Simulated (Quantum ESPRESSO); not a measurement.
# CdS (Hawleyite): what a setting does to the phonons, part 3 of 3

Wanted: convergence of the phonon frequencies of CdS (Hawleyite).

Quantum ESPRESSO 7.5; DFT LDA, scalar-relativistic, plane waves, GBRV ultrasoft pseudopotentials.

So far. Step 7 (Modes with the sum rule): The rule moves no optical mode by more than 0.2 cm⁻¹. Step 8 (The LO-TO splitting (1 0 0)): The field moves one mode, from 245 to 293 cm⁻¹; the others stay. The relaxed cell has a = 5.762 Å (conventional setting).

## (11) Self-consistent run for the response, k mesh 3×3×3

The input, scf.in:

```
&control
   calculation = 'scf'
   prefix = 'x'
   outdir = './tmp'
   pseudo_dir = './pseudo'
   tprnfor = .true.
   tstress = .true.
/
&system
   ibrav = 0
   nat = 2
   ntyp = 2
   ecutwfc = 40.0
   ecutrho = 240.0
   occupations = 'fixed'
   nbnd = 11
/
&electrons
   conv_thr = 1.0d-12
   mixing_beta = 0.7
   electron_maxstep = 100
/
ATOMIC_SPECIES
 Cd    112.4140  Cd.upf
 S      32.0600  S.upf
CELL_PARAMETERS angstrom
    -2.880990088    0.000000000    2.880990088
     0.000000000    2.880990088    2.880990088
    -2.880990088    2.880990088    0.000000000
ATOMIC_POSITIONS crystal
 Cd     0.000000000   0.000000000   0.000000000
 S      0.250000000   0.250000000   0.250000000
K_POINTS automatic
 3 3 3 0 0 0
```

The run is started by

```console
$ OMP_NUM_THREADS=1 mpirun -n 4 pw.x -nk 4 -in scf.in > scf.out
```

Log:

```text
[banners, grids, parts of the stress and lines that vanish by symmetry left out]
[banner, memory and clock lines left out]
Program PWSCF v.7.5

[...]
kinetic-energy cutoff     =      40.0000  Ry
     charge density cutoff     =     240.0000  Ry
     scf convergence threshold =      1.0E-12
[...]
Exchange-correlation=  SLA  PZ   NOGX NOGC
                           (   1   1   0   0   0   0   0)
[...]
24 Sym. Ops. (no inversion) found
[...]
number of k points=     4
[...]
End of self-consistent calculation
[...]
highest occupied, lowest unoccupied level (ev):     5.9257    6.7745
!    total energy              =    -138.68373824 Ry
[...]
convergence has been achieved in  15 iterations
[...]
atom    1 type  1   force =     0.00000000   -0.00000000    0.00000000
     atom    2 type  2   force =     0.00000000    0.00000000   -0.00000000
     Total force =     0.000000     Total SCF correction =     0.000000
[...]
total   stress  (Ry/bohr**3)                   (kbar)     P=        8.08
[...]
XML data file, charge density, pseudopotentials, collected wavefunctions
```

Run time: 3.9 s. Hardware: 4 MPI ranks of Intel Xeon Platinum 8259CL at 2.50GHz (Skylake/Cascade Lake), shared host; 15 s of CPU time.

## (12) Linear response at Γ, k mesh 3×3×3

It starts from a fresh copy of the ground state of step 11.

The input, ph.in:

```
phonons
&inputph
   prefix = 'x'
   outdir = './tmp'
   fildyn = 's.dyn'
   tr2_ph = 1.0d-18
   epsil = .true.
/
0.000000000000 0.000000000000 0.000000000000
```

The run is started by

```console
$ OMP_NUM_THREADS=1 mpirun -n 4 ph.x -nk 4 -in ph.in > ph.out
```

Log:

```text
[banners, grids, parts of the stress and lines that vanish by symmetry left out]
[banner, memory and clock lines left out]
Program PHONON v.7.5

[...]
Exchange-correlation= PZ
                           (   1   1   0   0   0   0   0)
[...]
kinetic-energy cut-off    =      40.0000  Ry
     charge density cut-off    =     240.0000  Ry
     convergence threshold     =      1.0E-18
[...]
Exchange-correlation= PZ
                           (   1   1   0   0   0   0   0)
[...]
q = (   0.0000000   0.0000000   0.0000000 )
     25 Sym.Ops. (with q -> -q+G )
     G cutoff =  360.3817  (  20179 G-vectors)     FFT grid: ( 40, 40, 40)
     G cutoff =  240.2545  (  11017 G-vectors)  smooth grid: ( 32, 32, 32)
     number of k points=     4
[...]
Mode symmetry, T_d (-43m)  point group:
[...]
Dielectric constant
[...]
End of electric fields calculation
          Dielectric constant in cartesian axis
[...]
Ey  (       -0.00000        3.15580        0.00000 )
      Ez  (       -0.00000        0.00000        3.15580 )
           atom    2  S     Mean Z*:       -4.85886
      Ex  (       -4.85886       -0.00000       -0.00000 )
      Ey  (       -0.00000       -4.85886       -0.00000 )
      Ez  (        0.00000        0.00000       -4.85886 )
          Effective charges Sum: Mean:       -1.70306
[...]
Effective charges (d Force / dE) in cartesian axis with asr applied:
           atom    1  Cd    Mean Z*:        4.00733
[...]
atom    2  S     Mean Z*:       -4.00733
[...]
q = (    0.000000000   0.000000000   0.000000000 )
[...]
freq (    1) =      -0.215447 [THz] =      -7.186554 [cm-1]
     freq (    2) =      -0.215447 [THz] =      -7.186554 [cm-1]
     freq (    3) =      -0.215447 [THz] =      -7.186554 [cm-1]
     freq (    4) =       7.340165 [THz] =     244.841562 [cm-1]
     freq (    5) =       7.340165 [THz] =     244.841562 [cm-1]
     freq (    6) =       7.340165 [THz] =     244.841562 [cm-1]
[...]
Mode symmetry, T_d (-43m)  point group:
     freq (   1-   3) =         -7.2  [cm-1]   --> T_2  G_15 P_4   I+R
     freq (   4-   6) =        244.8  [cm-1]   --> T_2  G_15 P_4   I+R
```

Elapsed: 25 s, on 4 MPI ranks.

## (13) Ground state, k mesh 4×4×4

scf.in, as its differences from that of step 11:

```diff
@@ -33,2 +33,2 @@
 K_POINTS automatic
- 3 3 3 0 0 0
+ 4 4 4 0 0 0
```

The run is started by

```console
$ OMP_NUM_THREADS=1 mpirun -n 4 pw.x -nk 4 -in scf.in > scf.out
```

Log:

```text
[banners, grids, parts of the stress and lines that vanish by symmetry left out]
[banner, memory and clock lines left out]
Program PWSCF v.7.5

[...]
kinetic-energy cutoff     =      40.0000  Ry
     charge density cutoff     =     240.0000  Ry
     scf convergence threshold =      1.0E-12
[...]
Exchange-correlation=  SLA  PZ   NOGX NOGC
                           (   1   1   0   0   0   0   0)
[...]
24 Sym. Ops. (no inversion) found
[...]
number of k points=     8
[...]
End of self-consistent calculation
[...]
highest occupied, lowest unoccupied level (ev):     5.8629    6.7514
!    total energy              =    -138.69457086 Ry
[...]
convergence has been achieved in  14 iterations
[...]
atom    1 type  1   force =     0.00000000    0.00000000    0.00000000
     atom    2 type  2   force =    -0.00000000   -0.00000000   -0.00000000
     Total force =     0.000000     Total SCF correction =     0.000000
[...]
total   stress  (Ry/bohr**3)                   (kbar)     P=        1.63
[...]
XML data file, charge density, pseudopotentials, collected wavefunctions
```

Run time: 4.1 s. Hardware: 4 MPI ranks.

## (14) Zone-centre response, k mesh 4×4×4

It starts from a fresh copy of the ground state of step 13.

ph.in is that of step 12.

The run is started by

```console
$ OMP_NUM_THREADS=1 mpirun -n 4 ph.x -nk 4 -in ph.in > ph.out
```

Log:

```text
[banners, grids, parts of the stress and lines that vanish by symmetry left out]
[banner, memory and clock lines left out]
Program PHONON v.7.5

[...]
Exchange-correlation= PZ
                           (   1   1   0   0   0   0   0)
[...]
kinetic-energy cut-off    =      40.0000  Ry
     charge density cut-off    =     240.0000  Ry
     convergence threshold     =      1.0E-18
[...]
Exchange-correlation= PZ
                           (   1   1   0   0   0   0   0)
[...]
q = (   0.0000000   0.0000000   0.0000000 )
     25 Sym.Ops. (with q -> -q+G )
     G cutoff =  360.3817  (  20179 G-vectors)     FFT grid: ( 40, 40, 40)
     G cutoff =  240.2545  (  11017 G-vectors)  smooth grid: ( 32, 32, 32)
     number of k points=     8
[...]
Mode symmetry, T_d (-43m)  point group:
[...]
Dielectric constant
[...]
End of electric fields calculation
          Dielectric constant in cartesian axis
[...]
Ey  (       -0.00000        2.52932        0.00000 )
      Ez  (       -0.00000        0.00000        2.52932 )
           atom    2  S     Mean Z*:       -3.13838
      Ex  (       -3.13838       -0.00000       -0.00000 )
      Ey  (       -0.00000       -3.13838       -0.00000 )
      Ez  (       -0.00000        0.00000       -3.13838 )
          Effective charges Sum: Mean:       -0.60906
[...]
Effective charges (d Force / dE) in cartesian axis with asr applied:
           atom    1  Cd    Mean Z*:        2.83385
[...]
atom    2  S     Mean Z*:       -2.83385
[...]
q = (    0.000000000   0.000000000   0.000000000 )
[...]
freq (    1) =      -0.219188 [THz] =      -7.311325 [cm-1]
     freq (    2) =      -0.219188 [THz] =      -7.311325 [cm-1]
     freq (    3) =      -0.219188 [THz] =      -7.311325 [cm-1]
     freq (    4) =       7.342257 [THz] =     244.911343 [cm-1]
     freq (    5) =       7.342257 [THz] =     244.911343 [cm-1]
     freq (    6) =       7.342257 [THz] =     244.911343 [cm-1]
[...]
Mode symmetry, T_d (-43m)  point group:
     freq (   1-   3) =         -7.3  [cm-1]   --> T_2  G_15 P_4   I+R
     freq (   4-   6) =        244.9  [cm-1]   --> T_2  G_15 P_4   I+R
```

Wall time 29 s (4 MPI ranks).

## (15) Ground state, k mesh 6×6×6

scf.in, as its differences from that of step 13:

```diff
@@ -33,2 +33,2 @@
 K_POINTS automatic
- 4 4 4 0 0 0
+ 6 6 6 0 0 0
```

The run is started by

```console
$ OMP_NUM_THREADS=1 mpirun -n 4 pw.x -nk 4 -in scf.in > scf.out
```

Log:

```text
[banners, grids, parts of the stress and lines that vanish by symmetry left out]
[banner, memory and clock lines left out]
Program PWSCF v.7.5

[...]
kinetic-energy cutoff     =      40.0000  Ry
     charge density cutoff     =     240.0000  Ry
     scf convergence threshold =      1.0E-12
[...]
Exchange-correlation=  SLA  PZ   NOGX NOGC
                           (   1   1   0   0   0   0   0)
[...]
24 Sym. Ops. (no inversion) found
[...]
number of k points=    16
[...]
c_bands:  1 eigenvalues not converged
[...]
End of self-consistent calculation
[...]
highest occupied, lowest unoccupied level (ev):     5.8393    6.7429
!    total energy              =    -138.69745334 Ry
[...]
convergence has been achieved in  13 iterations
[...]
atom    1 type  1   force =    -0.00000000   -0.00000000   -0.00000000
     atom    2 type  2   force =     0.00000000    0.00000000   -0.00000000
     Total force =     0.000000     Total SCF correction =     0.000000
[...]
total   stress  (Ry/bohr**3)                   (kbar)     P=       -0.08
[...]
XML data file, charge density, pseudopotentials, collected wavefunctions
```

Wall time 4.6 s (4 MPI ranks).

## (16) Linear response at Γ, k mesh 6×6×6

It starts from a fresh copy of the ground state of step 15.

ph.in is that of step 14.

The run is started by

```console
$ OMP_NUM_THREADS=1 mpirun -n 4 ph.x -nk 4 -in ph.in > ph.out
```

Log:

```text
[banners, grids, parts of the stress and lines that vanish by symmetry left out]
[banner, memory and clock lines left out]
Program PHONON v.7.5

[...]
Exchange-correlation= PZ
                           (   1   1   0   0   0   0   0)
[...]
kinetic-energy cut-off    =      40.0000  Ry
     charge density cut-off    =     240.0000  Ry
     convergence threshold     =      1.0E-18
[...]
Exchange-correlation= PZ
                           (   1   1   0   0   0   0   0)
[...]
q = (   0.0000000   0.0000000   0.0000000 )
     25 Sym.Ops. (with q -> -q+G )
     G cutoff =  360.3817  (  20179 G-vectors)     FFT grid: ( 40, 40, 40)
     G cutoff =  240.2545  (  11017 G-vectors)  smooth grid: ( 32, 32, 32)
     number of k points=    16
[...]
Mode symmetry, T_d (-43m)  point group:
[...]
Dielectric constant
[...]
End of electric fields calculation
          Dielectric constant in cartesian axis
[...]
Ey  (       -0.00000        2.24148       -0.00000 )
      Ez  (        0.00000       -0.00000        2.24148 )
           atom    2  S     Mean Z*:       -2.34431
      Ex  (       -2.34431       -0.00000       -0.00000 )
      Ey  (       -0.00000       -2.34431        0.00000 )
      Ez  (       -0.00000        0.00000       -2.34431 )
          Effective charges Sum: Mean:       -0.10283
[...]
Effective charges (d Force / dE) in cartesian axis with asr applied:
           atom    1  Cd    Mean Z*:        2.29290
[...]
atom    2  S     Mean Z*:       -2.29290
[...]
q = (    0.000000000   0.000000000   0.000000000 )
[...]
freq (    1) =      -0.243441 [THz] =      -8.120321 [cm-1]
     freq (    2) =      -0.243441 [THz] =      -8.120321 [cm-1]
     freq (    3) =      -0.243441 [THz] =      -8.120321 [cm-1]
     freq (    4) =       7.347269 [THz] =     245.078518 [cm-1]
     freq (    5) =       7.347269 [THz] =     245.078518 [cm-1]
     freq (    6) =       7.347269 [THz] =     245.078518 [cm-1]
[...]
Mode symmetry, T_d (-43m)  point group:
     freq (   1-   3) =         -8.1  [cm-1]   --> T_2  G_15 P_4   I+R
     freq (   4-   6) =        245.1  [cm-1]   --> T_2  G_15 P_4   I+R
```

Run time: 41 s. Hardware: 4 MPI ranks; 2.7 min of CPU time.

## (17) Linear response at Γ, k mesh 8×8×8

It starts from a fresh copy of the ground state of step 5.

ph.in is that of step 16.

Log:

```text
[banners, grids, parts of the stress and lines that vanish by symmetry left out]
[banner, memory and clock lines left out]
Program PHONON v.7.5

[...]
Exchange-correlation= PZ
                           (   1   1   0   0   0   0   0)
[...]
kinetic-energy cut-off    =      40.0000  Ry
     charge density cut-off    =     240.0000  Ry
     convergence threshold     =      1.0E-18
[...]
Exchange-correlation= PZ
                           (   1   1   0   0   0   0   0)
[...]
q = (   0.0000000   0.0000000   0.0000000 )
     25 Sym.Ops. (with q -> -q+G )
     G cutoff =  360.3817  (  20179 G-vectors)     FFT grid: ( 40, 40, 40)
     G cutoff =  240.2545  (  11017 G-vectors)  smooth grid: ( 32, 32, 32)
     number of k points=    29
[...]
Mode symmetry, T_d (-43m)  point group:
[...]
Dielectric constant
[...]
End of electric fields calculation
          Dielectric constant in cartesian axis
[...]
Ey  (        0.00000        2.18226       -0.00000 )
      Ez  (       -0.00000       -0.00000        2.18226 )
           atom    2  S     Mean Z*:       -2.20129
      Ex  (       -2.20129        0.00000        0.00000 )
      Ey  (        0.00000       -2.20129        0.00000 )
      Ez  (        0.00000        0.00000       -2.20129 )
          Effective charges Sum: Mean:       -0.01903
[...]
Effective charges (d Force / dE) in cartesian axis with asr applied:
           atom    1  Cd    Mean Z*:        2.19178
[...]
atom    2  S     Mean Z*:       -2.19178
[...]
q = (    0.000000000   0.000000000   0.000000000 )
[...]
freq (    1) =      -0.241875 [THz] =      -8.068094 [cm-1]
     freq (    2) =      -0.241875 [THz] =      -8.068094 [cm-1]
     freq (    3) =      -0.241875 [THz] =      -8.068094 [cm-1]
     freq (    4) =       7.349611 [THz] =     245.156618 [cm-1]
     freq (    5) =       7.349611 [THz] =     245.156618 [cm-1]
     freq (    6) =       7.349611 [THz] =     245.156618 [cm-1]
[...]
Mode symmetry, T_d (-43m)  point group:
     freq (   1-   3) =         -8.1  [cm-1]   --> T_2  G_15 P_4   I+R
     freq (   4-   6) =        245.2  [cm-1]   --> T_2  G_15 P_4   I+R
```

Run time: 66 s. Hardware: 4 MPI ranks; 4.4 min of CPU time.

The highest optical mode without the LO-TO term lies at 245.2 cm⁻¹, +0.1 from the run before.

## (18) Self-consistent run for the response, k mesh 12×12×12

scf.in, as its differences from that of step 15:

```diff
@@ -33,2 +33,2 @@
 K_POINTS automatic
- 6 6 6 0 0 0
+ 12 12 12 0 0 0
```

The run is started by

```console
$ OMP_NUM_THREADS=1 mpirun -n 4 pw.x -nk 4 -in scf.in > scf.out
```

Log:

```text
[banners, grids, parts of the stress and lines that vanish by symmetry left out]
[banner, memory and clock lines left out]
Program PWSCF v.7.5

[...]
kinetic-energy cutoff     =      40.0000  Ry
     charge density cutoff     =     240.0000  Ry
     scf convergence threshold =      1.0E-12
[...]
Exchange-correlation=  SLA  PZ   NOGX NOGC
                           (   1   1   0   0   0   0   0)
[...]
24 Sym. Ops. (no inversion) found
[...]
number of k points=    72
[...]
c_bands:  1 eigenvalues not converged
[...]
End of self-consistent calculation
[...]
highest occupied, lowest unoccupied level (ev):     5.8358    6.7417
!    total energy              =    -138.69770989 Ry
[...]
convergence has been achieved in  14 iterations
[...]
atom    1 type  1   force =     0.00000000   -0.00000000    0.00000000
     atom    2 type  2   force =     0.00000000    0.00000000   -0.00000000
     Total force =     0.000000     Total SCF correction =     0.000000
[...]
total   stress  (Ry/bohr**3)                   (kbar)     P=       -0.20
[...]
XML data file, charge density, pseudopotentials, collected wavefunctions
```

It took 11 s on 4 MPI ranks.

## (19) Zone-centre response, k mesh 12×12×12

It starts from a fresh copy of the ground state of step 18.

ph.in is that of step 17.

The run is started by

```console
$ OMP_NUM_THREADS=1 mpirun -n 4 ph.x -nk 4 -in ph.in > ph.out
```

Log:

```text
[banners, grids, parts of the stress and lines that vanish by symmetry left out]
[banner, memory and clock lines left out]
Program PHONON v.7.5

[...]
Exchange-correlation= PZ
                           (   1   1   0   0   0   0   0)
[...]
kinetic-energy cut-off    =      40.0000  Ry
     charge density cut-off    =     240.0000  Ry
     convergence threshold     =      1.0E-18
[...]
Exchange-correlation= PZ
                           (   1   1   0   0   0   0   0)
[...]
q = (   0.0000000   0.0000000   0.0000000 )
     25 Sym.Ops. (with q -> -q+G )
     G cutoff =  360.3817  (  20179 G-vectors)     FFT grid: ( 40, 40, 40)
     G cutoff =  240.2545  (  11017 G-vectors)  smooth grid: ( 32, 32, 32)
     number of k points=    72
[...]
Mode symmetry, T_d (-43m)  point group:
[...]
Dielectric constant
[...]
End of electric fields calculation
          Dielectric constant in cartesian axis
[...]
Ey  (        0.00000        2.15929       -0.00000 )
      Ez  (       -0.00000       -0.00000        2.15929 )
           atom    2  S     Mean Z*:       -2.15359
      Ex  (       -2.15359       -0.00000       -0.00000 )
      Ey  (       -0.00000       -2.15359        0.00000 )
      Ez  (       -0.00000        0.00000       -2.15359 )
          Effective charges Sum: Mean:        0.00570
[...]
Effective charges (d Force / dE) in cartesian axis with asr applied:
           atom    1  Cd    Mean Z*:        2.15644
[...]
atom    2  S     Mean Z*:       -2.15644
[...]
q = (    0.000000000   0.000000000   0.000000000 )
[...]
freq (    1) =      -0.241112 [THz] =      -8.042618 [cm-1]
     freq (    2) =      -0.241112 [THz] =      -8.042618 [cm-1]
     freq (    3) =      -0.241112 [THz] =      -8.042618 [cm-1]
     freq (    4) =       7.350760 [THz] =     245.194959 [cm-1]
     freq (    5) =       7.350760 [THz] =     245.194959 [cm-1]
     freq (    6) =       7.350760 [THz] =     245.194959 [cm-1]
[...]
Mode symmetry, T_d (-43m)  point group:
     freq (   1-   3) =         -8.0  [cm-1]   --> T_2  G_15 P_4   I+R
     freq (   4-   6) =        245.2  [cm-1]   --> T_2  G_15 P_4   I+R
```

Run time: 2.1 min. Hardware: 4 MPI ranks; 8.5 min of CPU time.

The highest optical mode without the LO-TO term lies at 245.2 cm⁻¹, +0.0 from the run before.

## (20) The series together: k divisions

No sum rule. Series, by row:

```csv
k divisions (longest),mode 1 (cm⁻¹),mode 2 (cm⁻¹),mode 3 (cm⁻¹),mode 4 (cm⁻¹),mode 5 (cm⁻¹),mode 6 (cm⁻¹),mean ε∞,pressure (GPa),CPU time (s)
2,-5.51,-5.51,-5.51,246.5,246.5,246.5,178.8,3.51,80.8
3,-7.19,-7.19,-7.19,244.8,244.8,244.8,37.34,0.81,112.1
4,-7.31,-7.31,-7.31,244.9,244.9,244.9,17.87,0.16,131
6,-8.12,-8.12,-8.12,245.1,245.1,245.1,9.486,-0.01,182.5
8,-8.07,-8.07,-8.07,245.2,245.2,245.2,7.677,-0.02,287
12,-8.04,-8.04,-8.04,245.2,245.2,245.2,6.891,-0.02,556.6
```

Shifts of the modes along the series. Table of frequency less that of the tightest run, optical mode 1 by k divisions:

```csv
k divisions,"frequency less that of the tightest run, optical mode 1 (cm⁻¹)"
2.00,1.28
3.00,-0.35
4.00,-0.28
6.00,-0.11
8.00,-0.03
12.00,0
```

The optical modes lie up to 1.3 cm⁻¹ from the reference run of the series, and 0.03 cm⁻¹ in the run next to it. These are the frequencies of ph.x before the sum rule.

## (21) What came out

```yaml
space_group_after_relaxation: F-43m
volume_per_atom: 23.9 Å³
gap_on_the_k_mesh: 0.905 eV
highest_optical_zone_centre_mode_no_lo_to_term: 245.3 cm⁻¹
highest_mode_moved_by_the_lo_to_term_probably_not_converged_in_the_k_mesh: 293.2 cm⁻¹
mean_high_frequency_dielectric_constant_probably_not_converged_in_the_k_mesh: 7.68
largest_born_charge_in_size_third_of_the_trace_probably_not_converged_in_the_k_mesh: 2.20 e
mean_static_dielectric_constant_probably_not_converged_in_the_k_mesh: 11.0
imaginary_optical_modes_at_the_zone_centre_no_q_mesh_in_this_session: none
shift_between_the_two_tightest_values_of_k_divisions: 0.030 cm⁻¹
```

In words: The step to the tightest k divisions moves no mode (acoustic ones at Γ apart) by more than 0.05 cm⁻¹, and from k divisions 3 on these modes hold within 1 cm⁻¹ of the tightest run. Over the series in k divisions the highest listed mode runs from 244.8 to 246.5 cm⁻¹ and the CPU time spans a factor of 6.9. At the LDA level the optical modes of CdS (Hawleyite) at the zone centre (no LO-TO term) lie at 245 cm⁻¹. Along the directions run, the highest mode that the macroscopic field moves lies at 293 cm⁻¹. Lattice motion raises the mean dielectric constant from 7.677 to 10.97. ε∞, the Born charges and what follows from them are probably not converged in the k mesh. The Lyddane-Sachs-Teller relation holds: (ωLO/ωTO)² is 1.43 and ε₀/ε∞ is 1.43. These are harmonic frequencies at zero temperature: anharmonic shifts and linewidths and thermal expansion are left out.

[Host names and launcher messages were left out of these logs when they were recorded.]

[Logs are printed without paths, hosts, clocks, repeated set-up lines and the standing remarks that a program may print on its own settings, such as how far it seeks lower states.]

[Hosts, paths, dates, database ids (printed as entryN), source tags and the programs' standing remarks are cut or masked in the printed files.]
